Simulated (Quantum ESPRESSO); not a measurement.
# LiVS2: parallel and opposed starts, part 2 of 2

Aim: find out which collinear order of LiVS2 costs least.

Quantum ESPRESSO 7.5; PBEsol; plane waves with GBRV 1.5 PBEsol potentials, no spin-orbit coupling.

So far, largest spin moment in the atom's sphere (μB): step 2 (run 1 (ferro +)) 1.29.

## (3) Run 2, typed as antiferro q=(0,1/2,0) +−

This order needs a doubled cell of 8 atoms. The wavevector q is in fractions of the reciprocal vectors of the crystal's primitive cell, as the cells of these inputs are built from it; moments change sign between cells as cos(2π q·R).

The input, pw.py:

```python
from ase import Atoms
from ase.calculators.espresso import Espresso, EspressoProfile

atoms = Atoms(['Li', 'Li', 'V', 'V', 'S', 'S', 'S', 'S'],
    cell=[[3.3803, 0.0, 0.0],
         [-3.3803, 5.85485134, 0.0],
         [0.0, 0.0, 6.1381]],
    scaled_positions=[[0.0, 0.0, 0.5],
         [0.0, 0.5, 0.5],
         [0.0, 0.0, 0.0],
         [0.0, 0.5, 0.0],
         [0.33333333, 0.33333333, 0.235],
         [0.33333333, 0.83333333, 0.235],
         [0.66666667, 0.16666667, 0.765],
         [0.66666667, 0.66666667, 0.765]],
    pbc=True,
    magmoms=[0.0, 0.0, 2.0, -2.0, 0.0, 0.0, 0.0, 0.0])
input_data = {
    'control': {'calculation': 'scf', 'prefix': 'pwscf', 'outdir': './tmp', 'disk_io': 'nowf'},
    'system': {'ecutwfc': 40.0, 'ecutrho': 280.0, 'nbnd': 39, 'occupations': 'smearing', 'smearing': 'fd', 'degauss': 0.00367493, 'nspin': 2},
    'electrons': {'conv_thr': 1.6e-08, 'electron_maxstep': 150, 'mixing_beta': 0.3},
}
atoms.calc = Espresso(
    profile=EspressoProfile(command='mpirun -n 2 pw.x -nk 2', pseudo_dir='pseudo'),
    pseudopotentials={'V': 'v_pbesol_v1.4.uspp.F.UPF', 'S': 's_pbesol_v1.4.uspp.F.UPF', 'Li': 'li_pbesol_v1.4.uspp.F.UPF'},
    input_data=input_data,
    kpts=(8, 4, 4),
    koffset=(0, 0, 0))
energy = atoms.get_potential_energy(force_consistent=True)
print(f'free energy: {energy:.6f} eV')
print('site moments (muB):', atoms.get_magnetic_moments().round(3))
```

The input, espresso.pwi:

```
&CONTROL
   calculation      = 'scf'
   outdir           = './tmp'
   prefix           = 'pwscf'
   disk_io          = 'nowf'
   pseudo_dir       = 'pseudo'
/
&SYSTEM
   nbnd             = 39
   ecutwfc          = 40.0
   ecutrho          = 280.0
   occupations      = 'smearing'
   degauss          = 0.00367493
   smearing         = 'fd'
   nspin            = 2
   starting_magnetization(1) = 0.0
   starting_magnetization(2) = 2.0
   starting_magnetization(3) = -2.0
   starting_magnetization(4) = 0.0
   ntyp             = 4
   nat              = 8
   ibrav            = 0
/
&ELECTRONS
   electron_maxstep = 150
   conv_thr         = 1.6e-08
   mixing_beta      = 0.3
/
&IONS
/
&CELL
/
&FCP
/
&RISM
/
ATOMIC_SPECIES
Li  6.94 li_pbesol_v1.4.uspp.F.UPF
V  50.9415 v_pbesol_v1.4.uspp.F.UPF
V1 50.9415 v_pbesol_v1.4.uspp.F.UPF
S  32.06 s_pbesol_v1.4.uspp.F.UPF

K_POINTS automatic
8 4 4  0 0 0

CELL_PARAMETERS angstrom
3.38030000000000 0.00000000000000 0.00000000000000
-3.38030000000000 5.85485134000000 0.00000000000000
0.00000000000000 0.00000000000000 6.13810000000000

ATOMIC_POSITIONS angstrom
Li  0.0000000000 0.0000000000 3.0690500000  
Li  -1.6901500000 2.9274256700 3.0690500000  
V  0.0000000000 0.0000000000 0.0000000000  
V1 -1.6901500000 2.9274256700 0.0000000000  
S  -0.0000000000 1.9516170938 1.4424535000  
S  -1.6901500000 4.8790427638 1.4424535000  
S  1.6901500000 0.9758085762 4.6956465000  
S  0.0000000000 3.9032342462 4.6956465000
```

Command:

```console
> OMP_NUM_THREADS=1 python3 pw.py > pw.log
```

The program printed:

```text
[banner, memory and clock lines left out]
free energy: -5652.182376 eV
site moments (muB): [-1.000e-03  1.000e-03  1.313e+00 -1.313e+00  3.000e-03 -3.000e-03
 -3.000e-03  3.000e-03]

--- espresso.pwo ---
Program PWSCF v.7.5 starts

Warning: card &CELL ignored
Warning: card &FCP ignored
Warning: card &RISM ignored

     Message from routine setup:
     using ibrav=0 with symmetry is DISCOURAGED, use correct ibrav instead

     bravais-lattice index     =            0
     lattice parameter (alat)  =       6.3878  a.u.
     unit-cell volume          =     819.7882 (a.u.)^3
     number of atoms/cell      =            8
     number of atomic types    =            4
     number of electrons       =        56.00
     number of Kohn-Sham states=           39
     kinetic-energy cutoff     =      40.0000  Ry
     charge density cutoff     =     280.0000  Ry
     scf convergence threshold =      1.6E-08
     mixing beta               =       0.3000
     number of iterations used =            8  plain     mixing
     Exchange-correlation= SLA  PW   PSX  PSC
                           (   1   4  10   8   0   0   0)

     celldm(1)=   6.387841  celldm(2)=   0.000000  celldm(3)=   0.000000
     celldm(4)=   0.000000  celldm(5)=   0.000000  celldm(6)=   0.000000

     crystal axes: (cart. coord. in units of alat)
               a(1) = (   1.000000   0.000000   0.000000 )
               a(2) = (  -1.000000   1.732051   0.000000 )
               a(3) = (   0.000000   0.000000   1.815845 )

     reciprocal axes: (cart. coord. in units 2 pi/alat)
               b(1) = (  1.000000  0.577350 -0.000000 )
               b(2) = (  0.000000  0.577350  0.000000 )
               b(3) = (  0.000000 -0.000000  0.550708 )

     PseudoPot. # 1 for Li read from file:
     li_pbesol_v1.4.uspp.F.UPF
     Pseudo is Ultrasoft, Zval =  3.0

     PseudoPot. # 2 for V  read from file:
     v_pbesol_v1.4.uspp.F.UPF
     Pseudo is Ultrasoft + core correction, Zval = 13.0

     PseudoPot. # 3 for V  read from file:
     v_pbesol_v1.4.uspp.F.UPF
     Pseudo is Ultrasoft + core correction, Zval = 13.0

     PseudoPot. # 4 for S  read from file:
     s_pbesol_v1.4.uspp.F.UPF
     Pseudo is Ultrasoft + core correction, Zval =  6.0

     atomic species   valence    mass     pseudopotential
     Li                3.00     6.94000     Li( 1.00)
     V                13.00    50.94150     V ( 1.00)
     V1               13.00    50.94150     V ( 1.00)
     S                 6.00    32.06000     S ( 1.00)

     Starting magnetic structure
     atomic species   magnetization
     Li              0.000
     V               0.154
     V1             -0.154
     S               0.000

      4 Sym. Ops., with inversion, found

   Cartesian axes

     site n.     atom                  positions (alat units)
         1        Li     tau(   1) = (   0.0000000   0.0000000   0.9079224  )
         2        Li     tau(   2) = (  -0.5000000   0.8660254   0.9079224  )
         3        V      tau(   3) = (   0.0000000   0.0000000   0.0000000  )
         4        V1     tau(   4) = (  -0.5000000   0.8660254   0.0000000  )
         5        S      tau(   5) = (  -0.0000000   0.5773503   0.4267235  )
         6        S      tau(   6) = (  -0.5000000   1.4433757   0.4267235  )
         7        S      tau(   7) = (   0.5000000   0.2886751   1.3891212  )
         8        S      tau(   8) = (   0.0000000   1.1547005   1.3891212  )

     number of k points=    46  Fermi-Dirac smearing, width (Ry)=  0.0037
                       cart. coord. in units 2pi/alat
        k(    1) = (   0.0000000   0.0000000   0.0000000), wk =   0.0078125
        k(    2) = (   0.0000000   0.0000000   0.1376770), wk =   0.0156250
        k(    3) = (   0.0000000   0.0000000  -0.2753539), wk =   0.0078125
        k(    4) = (   0.0000000   0.1443376   0.0000000), wk =   0.0156250
        k(    5) = (   0.0000000   0.1443376   0.1376770), wk =   0.0156250
        [... 41 further k-points ...]

     Dense  grid:    64773 G-vectors     FFT dimensions: (  36,  72,  64)

     Smooth grid:    28039 G-vectors     FFT dimensions: (  25,  54,  48)

     Check: negative core charge=   -0.000001
     Generating pointlists ...
     new r_m :   0.3100 (alat units)  1.9804 (a.u.) for type    1
     new r_m :   0.2961 (alat units)  1.8917 (a.u.) for type    2
     new r_m :   0.2961 (alat units)  1.8917 (a.u.) for type    3
     new r_m :   0.2961 (alat units)  1.8917 (a.u.) for type    4

     Initial potential from superposition of free atoms

     starting charge      55.0960, renormalised to      56.0000

     negative rho (up, down):  9.716E-04 9.716E-04
     Starting wfcs are   46 randomized atomic wfcs

     Self-consistent Calculation

     iteration #  1     ecut=    40.00 Ry     beta= 0.30
     Davidson diagonalization with overlap
     ethr =  1.00E-02,  avg # of iterations =  4.4

     negative rho (up, down):  1.201E-03 1.201E-03

     total energy              =    -414.45713188 Ry
     estimated scf accuracy    <       3.09990080 Ry

     total magnetization       =     0.00 Bohr mag/cell
     absolute magnetization    =     2.12 Bohr mag/cell

     iteration #  2     ecut=    40.00 Ry     beta= 0.30
     Davidson diagonalization with overlap
     ethr =  5.54E-03,  avg # of iterations =  2.3

     negative rho (up, down):  1.036E-03 1.037E-03

     total energy              =    -414.56700421 Ry
     estimated scf accuracy    <       6.30325710 Ry

     total magnetization       =     0.00 Bohr mag/cell
     absolute magnetization    =     3.99 Bohr mag/cell

     [... further iterations left out ...]

     iteration # 15     ecut=    40.00 Ry     beta= 0.30
     Davidson diagonalization with overlap
     ethr =  9.83E-10,  avg # of iterations =  2.3

     negative rho (up, down):  1.103E-03 1.103E-03

     total energy              =    -415.42777862 Ry
     estimated scf accuracy    <       0.00000012 Ry

     total magnetization       =    -0.00 Bohr mag/cell
     absolute magnetization    =     3.34 Bohr mag/cell

     iteration # 16     ecut=    40.00 Ry     beta= 0.30
     Davidson diagonalization with overlap
     ethr =  2.09E-10,  avg # of iterations =  2.0

     negative rho (up, down):  1.103E-03 1.103E-03

     Magnetic moment per site  (integrated on atomic sphere of radius R)
     atom   1 (R=0.310)  charge=  2.3778  magn= -0.0013
     atom   2 (R=0.310)  charge=  2.3778  magn=  0.0013
     atom   3 (R=0.296)  charge= 10.7999  magn=  1.3131
     atom   4 (R=0.296)  charge= 10.7999  magn= -1.3130
     atom   5 (R=0.296)  charge=  4.2056  magn=  0.0029
     atom   6 (R=0.296)  charge=  4.2056  magn= -0.0029
     atom   7 (R=0.296)  charge=  4.2056  magn= -0.0029
     atom   8 (R=0.296)  charge=  4.2056  magn=  0.0029

     End of self-consistent calculation

     [... lines left out ...]
     the Fermi energy is     8.8976 ev

!    total energy              =    -415.42777864 Ry
     estimated scf accuracy    <          7.6E-09 Ry
     smearing contrib. (-TS)   =      -0.00332589 Ry
     internal energy E=F+TS    =    -415.42445275 Ry

     The total energy is F=E-TS. E is the sum of the following terms:
     one-electron contribution =    -211.27843555 Ry
     hartree contribution      =     123.26683940 Ry
     xc contribution           =     -79.24056016 Ry
     ewald contribution        =    -248.17229644 Ry

     total magnetization       =     0.00 Bohr mag/cell
     absolute magnetization    =     3.35 Bohr mag/cell

     convergence has been achieved in  16 iterations
```

The job ended after 2.8 min (2 MPI ranks of Arm Neoverse V2, shared host; peak memory 0.71 GiB).

Spin moment in the atom's sphere by atom:

```csv
atom,spin moment in the atom's sphere (μB)
Li1,0.00
Li2,0.00
V3,1.31
V4,-1.31
S5,0.00
S6,0.00
S7,0.00
S8,0.00
```

Read from the output:

```yaml
smearing_term_ts: 0.04525 eV
magnetization: 0 μB
absolute_magnetization: 3.345 μB
final_state: antiferromagnetic
```

## (4) Run 3 (antiferro q=(0,0,1/2) +−)

This order needs a doubled cell of 8 atoms.

pw.py: that of step 3 with these lines changed.

```diff
@@ -5,12 +5,12 @@
     cell=[[3.3803, 0.0, 0.0],
-         [-3.3803, 5.85485134, 0.0],
-         [0.0, 0.0, 6.1381]],
-    scaled_positions=[[0.0, 0.0, 0.5],
-         [0.0, 0.5, 0.5],
+         [-1.69015, 2.92742567, 0.0],
+         [0.0, 0.0, 12.2762]],
+    scaled_positions=[[0.0, 0.0, 0.25],
+         [0.0, 0.0, 0.75],
          [0.0, 0.0, 0.0],
-         [0.0, 0.5, 0.0],
-         [0.33333333, 0.33333333, 0.235],
-         [0.33333333, 0.83333333, 0.235],
-         [0.66666667, 0.16666667, 0.765],
-         [0.66666667, 0.66666667, 0.765]],
+         [0.0, 0.0, 0.5],
+         [0.33333333, 0.66666667, 0.1175],
+         [0.33333333, 0.66666667, 0.6175],
+         [0.66666667, 0.33333333, 0.3825],
+         [0.66666667, 0.33333333, 0.8825]],
     pbc=True,
@@ -26,3 +26,3 @@
     input_data=input_data,
-    kpts=(8, 4, 4),
+    kpts=(8, 8, 2),
     koffset=(0, 0, 0))
```

Command:

```console
> OMP_NUM_THREADS=1 python3 pw.py > pw.log
```

The program printed:

```text
     [... lines left out ...]
free energy: -5651.955535 eV
site moments (muB): [ 0.     0.     1.28  -1.28  -0.002  0.002  0.002 -0.002]
--- espresso.pwo ---
Program PWSCF v.7.5 starts
     [... lines left out ...]
     number of atoms/cell      =            8
     [... lines left out ...]
     number of electrons       =        56.00
     number of Kohn-Sham states=           39
     kinetic-energy cutoff     =      40.0000  Ry
     charge density cutoff     =     280.0000  Ry
     scf convergence threshold =      1.6E-08
     [... lines left out ...]
     12 Sym. Ops., with inversion, found
     [... lines left out ...]
     number of k points=    20  Fermi-Dirac smearing, width (Ry)=  0.0037
     [... lines left out ...]
     iteration # 27     ecut=    40.00 Ry     beta= 0.30
     [... lines left out ...]
     Magnetic moment per site  (integrated on atomic sphere of radius R)
     atom   1 (R=0.310)  charge=  2.3784  magn=  0.0000
     atom   2 (R=0.310)  charge=  2.3784  magn=  0.0000
     atom   3 (R=0.296)  charge= 10.7973  magn=  1.2795
     atom   4 (R=0.296)  charge= 10.7979  magn= -1.2797
     atom   5 (R=0.296)  charge=  4.2089  magn= -0.0020
     atom   6 (R=0.296)  charge=  4.2085  magn=  0.0020
     atom   7 (R=0.296)  charge=  4.2085  magn=  0.0020
     atom   8 (R=0.296)  charge=  4.2089  magn= -0.0020
     [... lines left out ...]
     the Fermi energy is     9.0170 ev
!    total energy              =    -415.41110607 Ry
     estimated scf accuracy    <          4.0E-09 Ry
     smearing contrib. (-TS)   =      -0.00502446 Ry
     [... lines left out ...]
     total magnetization       =    -0.00 Bohr mag/cell
     absolute magnetization    =     3.25 Bohr mag/cell
     convergence has been achieved in  27 iterations
```

Elapsed: 1.9 min, on 2 MPI ranks; peak memory 0.6 GiB.

Spin moment in the atom's sphere by atom:

```csv
atom,spin moment in the atom's sphere (μB)
Li1,0.00
Li2,0.00
V3,1.28
V4,-1.28
S5,0.00
S6,0.00
S7,0.00
S8,0.00
```

Read from the output:

```yaml
smearing_term_ts: 0.06836 eV
magnetization: 0 μB
absolute_magnetization: 3.25 μB
final_state: antiferromagnetic
```

## (5) Run 4 (antiferro q=(0,1/2,1/2) +−)

This order needs a doubled cell of 8 atoms.

pw.py: that of step 4 with these lines changed.

```diff
@@ -5,12 +5,12 @@
     cell=[[3.3803, 0.0, 0.0],
-         [-1.69015, 2.92742567, 0.0],
-         [0.0, 0.0, 12.2762]],
-    scaled_positions=[[0.0, 0.0, 0.25],
-         [0.0, 0.0, 0.75],
+         [-3.3803, 5.85485134, 0.0],
+         [-1.69015, 2.92742567, 6.1381]],
+    scaled_positions=[[0.0, 0.75, 0.5],
+         [0.0, 0.25, 0.5],
          [0.0, 0.0, 0.0],
-         [0.0, 0.0, 0.5],
-         [0.33333333, 0.66666667, 0.1175],
-         [0.33333333, 0.66666667, 0.6175],
-         [0.66666667, 0.33333333, 0.3825],
-         [0.66666667, 0.33333333, 0.8825]],
+         [0.0, 0.5, 0.0],
+         [0.33333333, 0.21583333, 0.235],
+         [0.33333333, 0.71583333, 0.235],
+         [0.66666667, 0.78416667, 0.765],
+         [0.66666667, 0.28416667, 0.765]],
     pbc=True,
@@ -26,3 +26,3 @@
     input_data=input_data,
-    kpts=(8, 8, 2),
+    kpts=(8, 4, 4),
     koffset=(0, 0, 0))
```

Command:

```console
> OMP_NUM_THREADS=1 python3 pw.py > pw.log
```

The program printed:

```text
     [... lines left out ...]
free energy: -5652.175119 eV
site moments (muB): [-0.    -0.     1.299 -1.299  0.002 -0.002  0.002 -0.002]
--- espresso.pwo ---
Program PWSCF v.7.5 starts
     [... lines left out ...]
     number of atoms/cell      =            8
     [... lines left out ...]
     number of electrons       =        56.00
     number of Kohn-Sham states=           39
     kinetic-energy cutoff     =      40.0000  Ry
     charge density cutoff     =     280.0000  Ry
     scf convergence threshold =      1.6E-08
     [... lines left out ...]
      4 Sym. Ops., with inversion, found
     [... lines left out ...]
     number of k points=    56  Fermi-Dirac smearing, width (Ry)=  0.0037
     [... lines left out ...]
     iteration # 17     ecut=    40.00 Ry     beta= 0.30
     [... lines left out ...]
     Magnetic moment per site  (integrated on atomic sphere of radius R)
     atom   1 (R=0.310)  charge=  2.3780  magn= -0.0000
     atom   2 (R=0.310)  charge=  2.3780  magn= -0.0000
     atom   3 (R=0.296)  charge= 10.7990  magn=  1.2988
     atom   4 (R=0.296)  charge= 10.7990  magn= -1.2988
     atom   5 (R=0.296)  charge=  4.2052  magn=  0.0017
     atom   6 (R=0.296)  charge=  4.2052  magn= -0.0017
     atom   7 (R=0.296)  charge=  4.2052  magn=  0.0017
     atom   8 (R=0.296)  charge=  4.2052  magn= -0.0017
     [... lines left out ...]
     the Fermi energy is     8.8897 ev
!    total energy              =    -415.42724521 Ry
     estimated scf accuracy    <          1.0E-08 Ry
     smearing contrib. (-TS)   =      -0.00345636 Ry
     [... lines left out ...]
     total magnetization       =     0.00 Bohr mag/cell
     absolute magnetization    =     3.31 Bohr mag/cell
     convergence has been achieved in  17 iterations
```

It took 4 min on 2 MPI ranks; peak memory 0.76 GiB.

Read from the output:

- smearing term TS: 0.04703 eV
- magnetization: 0 μB
- absolute magnetization: 3.306 μB
- final state: antiferromagnetic
- largest moment: 1.299 μB

## (6) Run 5 (no spin polarisation)

The input, pw.py:

```python
from ase import Atoms
from ase.calculators.espresso import Espresso, EspressoProfile

atoms = Atoms(['Li', 'V', 'S', 'S'],
    cell=[[3.3803, 0.0, 0.0],
         [-1.69015, 2.92742567, 0.0],
         [0.0, 0.0, 6.1381]],
    scaled_positions=[[0.0, 0.0, 0.5],
         [0.0, 0.0, 0.0],
         [0.33333333, 0.66666667, 0.235],
         [0.66666667, 0.33333333, 0.765]],
    pbc=True)
input_data = {
    'control': {'calculation': 'scf', 'prefix': 'pwscf', 'outdir': './tmp', 'disk_io': 'nowf'},
    'system': {'ecutwfc': 40.0, 'ecutrho': 280.0, 'nbnd': 22, 'occupations': 'smearing', 'smearing': 'fd', 'degauss': 0.00367493},
    'electrons': {'conv_thr': 8e-09, 'electron_maxstep': 150, 'mixing_beta': 0.3},
}
atoms.calc = Espresso(
    profile=EspressoProfile(command='mpirun -n 2 pw.x -nk 2', pseudo_dir='pseudo'),
    pseudopotentials={'V': 'v_pbesol_v1.4.uspp.F.UPF', 'S': 's_pbesol_v1.4.uspp.F.UPF', 'Li': 'li_pbesol_v1.4.uspp.F.UPF'},
    input_data=input_data,
    kpts=(8, 8, 4),
    koffset=(0, 0, 0))
energy = atoms.get_potential_energy(force_consistent=True)
print(f'free energy: {energy:.6f} eV')
```

Command:

```console
> OMP_NUM_THREADS=1 python3 pw.py > pw.log
```

The program printed:

```text
     [... lines left out ...]
free energy: -2825.992802 eV
--- espresso.pwo ---
Program PWSCF v.7.5 starts
     [... lines left out ...]
     number of atoms/cell      =            4
     [... lines left out ...]
     number of electrons       =        28.00
     number of Kohn-Sham states=           22
     kinetic-energy cutoff     =      40.0000  Ry
     charge density cutoff     =     280.0000  Ry
     scf convergence threshold =      8.0E-09
     [... lines left out ...]
     12 Sym. Ops., with inversion, found
     [... lines left out ...]
     number of k points=    35  Fermi-Dirac smearing, width (Ry)=  0.0037
     [... lines left out ...]
     iteration # 14     ecut=    40.00 Ry     beta= 0.30
     [... lines left out ...]
     the Fermi energy is     9.1033 ev
!    total energy              =    -207.70665806 Ry
     estimated scf accuracy    <          1.1E-09 Ry
     smearing contrib. (-TS)   =      -0.00161610 Ry
     [... lines left out ...]
     convergence has been achieved in  14 iterations
```

Wall time 15 s (2 MPI ranks); peak memory 0.28 GiB; 29 s of CPU time.

Read from the output:

- smearing term TS: 0.02199 eV
- final state: non-magnetic (no spin polarisation)

## (7) Energies of the orders

An order is kept where moments of 0.15 μB or more survive with the typed signs; meshes match where a doubled cell samples the same k points as the first cell.

Orders:

```csv
start,final state,typed order kept,energy over the lowest (meV a seeded atom),largest site moment (μB),net moment (μB a cell of the first run),mesh matched,CPU time (s)
ferro +,ferromagnetic,yes,111.7,1.293,1.562,yes,65.79
"antiferro q=(0,1/2,0) +-",antiferromagnetic,yes,0,1.313,0,yes,329.6
"antiferro q=(0,0,1/2) +-",antiferromagnetic,yes,113.4,1.28,0,yes,232.3
"antiferro q=(0,1/2,1/2) +-",antiferromagnetic,yes,3.629,1.299,0,no,480.2
no spin polarisation,non-magnetic,-,98.39,0,0,yes,29.08
```

## (8) Summary of results

| Item | Value |
| --- | --- |
| lowest state found | antiferromagnetic (from antiferro q=(0,1/2,0) +-) |
| largest site moment | 1.31 μB |
| next state with moments | antiferromagnetic, 3.63 meV a seeded atom higher |
| state without moments | 98.4 meV a seeded atom higher |

In words: The k meshes of the cells are not all equivalent, which blurs small differences. Only these 5 starts were compared; other wavevectors, canted and longer-period orders were not. No Hubbard term acts here. In such compounds local and semilocal functionals without one often delocalise the d electrons, and can shrink or lose moments and miss the size, sign and order of the couplings.

[Logs and program files are shortened in this print: banners, set-up blocks, solver, clock and traceback lines can be left out without a mark of their own.]

[Logs are printed without paths, hosts, clocks, repeated set-up lines and the standing remarks that a program may print on its own settings, such as how far it seeks lower states.]

[Hosts, paths, dates, database ids (printed as entryN), source tags and the programs' standing remarks are cut or masked in the printed files.]

[Where a cell is said to come from a database of computed structures, the database is the Materials Project.]
